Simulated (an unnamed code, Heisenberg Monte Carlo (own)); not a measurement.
## From J_ij to an ordering temperature, by hand: FeCO3 (Siderite)

The couplings of FeCO3 (Siderite) come from one DFT run. What ordering temperature do they give in mean field, and can the program's values be reproduced by hand?

Method: PBEsol with U = 4.5 eV on Fe d; plane-wave spin-polarised DFT, collinear, default PAW files, exchange couplings from one run's states, in the unnamed code.

In doubt: warnings of the run leave room for a lower electronic state (unnamed code), so energies may not be the lowest and differences between runs may mislead; couplings from runs with rigid moments are approximate, which bears on exchange couplings and what follows from them.

### Step 1. The structure

Symmetry: R-3c, No. 167, trigonal system. Conventional cell: a = 4.689 Å, b = 4.689 Å, c = 15.373 Å, α = 90.00°, β = 90.00°, γ = 120.00°. Fe has 6 O at 2.14 Å nearest. Nearest to C lie 3 O at 1.29 Å. Nearest to O lie 1 C at 1.29 Å and 2 Fe at 2.14 Å. Farther neighbours and most contacts between anions are not listed.

### Step 2. Given

Input file input.yaml:

```yaml
crystal:
  lattice:
    - [2.34435, 1.3535111036, 5.1243333333]
    - [-2.34435, 1.3535111036, 5.1243333333]
    - [0.0, -2.7070222071, 5.1243333333]
  atoms:
    - { symbol: Fe, position: [0.0, 0.0, 0.0], spin: 3.5 }
    - { symbol: Fe, position: [0.5, 0.5, 0.5], spin: -3.5 }
    - { symbol: C, position: [0.25, 0.25, 0.25] }
    - { symbol: C, position: [0.75, 0.75, 0.75] }
    - { symbol: O, position: [0.5243, 0.9757, 0.25] }
    - { symbol: O, position: [0.25, 0.5243, 0.9757] }
    - { symbol: O, position: [0.9757, 0.25, 0.5243] }
    - { symbol: O, position: [0.4757, 0.0243, 0.75] }
    - { symbol: O, position: [0.75, 0.4757, 0.0243] }
    - { symbol: O, position: [0.0243, 0.75, 0.4757] }
magnetization:
  spin_polarized: true
kpoints:
  mp_grid: { grid: [8, 8, 8] }
  band_path:
    path:
      - [0.0, 0.0, 0.0]
      - [0.5, 0.5, 0.5]
      - [0.7868221229, 0.2131778771, 0.5]
      - [0.5, -0.2131778771, 0.2131778771]
      - [0.5, 0.0, 0.0]
      - [0.0, 0.0, 0.0]
      - [0.3565889385, -0.3565889385, 0.0]
    npoints: 11
hamiltonian:
  xc: pbesol
  hubbard:
    sites: [{ species: Fe, l: d, u_eff: 4.5, starting_ns: occupation_matrices }]
    projectors: ortho-atomic
scf:
  occupations: { method: fermi_dirac, width: 0.05 }
  lower_state_search: "off"
output:
  write_bands: true
  eigenstates:
    nscf_kmesh: { grid: [8, 8, 8] }
    top_band: c76
    exchange_couplings: { magnetic: [{ species: Fe }] }
checkpoint:
  read: ground.run
```

On the command line:

```
dft run input.yaml --threads 4 --pin off --max-ram 15360MiB --backend cpu --events-out ev --progress --plain --runs-dir out
```

Numbers of over 12 decimals in the logs are rounded to 6 here.

What it wrote:

```text
[...]
k-point 1 ↑: bands = [... 34 lower, 6.0551, 6.4568, 6.7152, 7.4162, 11.4178, 11.6000, 11.8570, 12.2599, ... 10 higher]
  k-point 2 ↑: bands = [... 34 lower, 6.0457, 6.4740, 6.8338, 7.3862, 11.4810, 11.5356, 11.7629, 12.4867, ... 10 higher]
  k-point 259 ↓: bands = [... 34 lower, 5.8332, 6.5215, 6.7234, 7.3607, 11.0371, 11.5853, 11.6182, 12.2414, ... 10 higher]
Occupation matrices written to <dir>
[key lines of the parts left out:]
SCF converged after 13 iterations
Magnetization: 0.0000 μB (38.0000 up, 38.0000 down)
Free energy (F): -12751.258461 eV
Fermi energy:    9.353724 eV
```

Run time: 56 min. Hardware: 4 threads of Arm Neoverse V2, shared host; peak memory 4.4 GiB; 3.8 h of CPU time.

This run about the antiferromagnetic state, at constrained moments, gave the couplings below. The convention is E = −Σ J_ij e_i·e_j over ordered pairs of unit vectors, so every pair counts twice and J > 0 favours parallel moments. The Fe atoms that carry the moments see the same couplings, so one of them stands for all; s is +1 for neighbours whose moment is parallel in this state and −1 for opposed ones.

```csv
distance (Å),neighbours z,s,J (meV)
3.73,4,-1,-0.634
3.73,2,-1,-0.96
4.69,2,+1,-0.0128
4.69,2,+1,0.01
4.69,2,+1,-0.181
5.80,6,+1,0.00217
5.99,2,-1,-0.1
5.99,4,-1,-0.166
```

Shells beyond 5.99 Å are left out: from this cut on the running sum stays, over the next shells, within 2.5 % of the sum out to 11.6 Å, so closeness to the program's value is partly built in; the exercise shows the formula.

### Step 3. Mean-field temperature

In mean field each spin sees h = 2 J₀ m along its own direction, with J₀ = Σ z s J (the 2 comes from counting each pair twice). For classical unit spins m = coth x − 1/x with x = h/k_BT, which is x/3 for small x, so order sets in at k_BT = 2 J₀/3.

| distance (Å) | z × s × J | term (meV) | running J₀ (meV) | 2 J₀/3k_B (K) |
| --- | --- | --- | --- | --- |
| 3.73 | 4 × (-1) × (-0.634) | 2.54 | 2.54 | 19.6 |
| 3.73 | 2 × (-1) × (-0.96) | 1.92 | 4.46 | 34.5 |
| 4.69 | 2 × (+1) × (-0.0128) | -0.0256 | 4.43 | 34.3 |
| 4.69 | 2 × (+1) × (0.01) | 0.02 | 4.45 | 34.4 |
| 4.69 | 2 × (+1) × (-0.181) | -0.362 | 4.09 | 31.6 |
| 5.80 | 6 × (+1) × (0.00217) | 0.0130 | 4.10 | 31.7 |
| 5.99 | 2 × (-1) × (-0.1) | 0.2 | 4.30 | 33.3 |
| 5.99 | 4 × (-1) × (-0.166) | 0.664 | 4.97 | 38.4 |

With k_B = 0.08617 meV/K: T = 2 × 4.965 / (3 × 0.08617) = 38.4 K. The program, summing all shells, gives 38.2 K.

### Step 4. Energies of other orders

The energy of a collinear order is −Σ z s J a spin, with the signs s of that order. Summed by program over every pair out to 11.6 Å, against the free energies of self-consistent runs at a smearing of 0.05 eV (meV a magnetic atom, above «antiferro +−»; q in fractions of the reciprocal vectors of the smallest cell):

| typed order | from the couplings | self-consistent | largest moment (μB) |
| --- | --- | --- | --- |
| ferro ++ | 10.7 | 8.23 | 3.49 |

### Step 5. Results

```json
{"J₀ from the table": "4.97 meV", "mean-field temperature by hand": "38.4 K", "mean-field temperature of the program": "38.2 K"}
```

What this shows: The table gives J₀ = 4.97 meV and a mean-field temperature of 38.4 K, 0.51 % from the program's value. Summed by distance, the neighbours at 3.73 Å support the order most, with 4.46 meV. The negative terms, 2 of 8, work against the order and lower J₀ by 0.388 meV together. The couplings miss the energies of the other orders by up to 30 %; leaving out the last 1 Å of pairs moves the sums by under 0.01 meV. Fluctuations lower the estimate: 27.1 K by Tyablikov, 27.7 K by Monte Carlo (own code), smoothed heat-capacity peak and 30.5 K by its susceptibility peak, against 38.2 K in mean field.

To bear in mind: In sibling runs with other settings (the kind of rotation, the Hubbard U and strain; 9 of 9 at rigid moments) the mean-field temperature, where this order stays the lowest by its couplings, runs from 22.3 to 67.6 K. This exercise is set only for crystals whose listed pairs give the program's mean-field value within 4 %, so that agreement is no test of the method. Temperatures are for classical spins of fixed length. The cell is a database entry; whether it is the phase that this substance takes at low temperature was not checked, so the results belong to this structure alone. The program's own search for lower states was off in the run that this rests on.

[Logs and program files are shortened in this print: banners, set-up blocks, solver, clock and traceback lines can be left out without a mark of their own.]

[Logs are printed without paths, hosts, clocks, repeated set-up lines and the standing remarks that a program may print on its own settings, such as how far it seeks lower states.]

[Hosts, paths, dates, database ids (printed as entryN), source tags and the programs' standing remarks are cut or masked in the printed files.]

[Where a cell is said to come from a database of computed structures, the database is the Materials Project.]
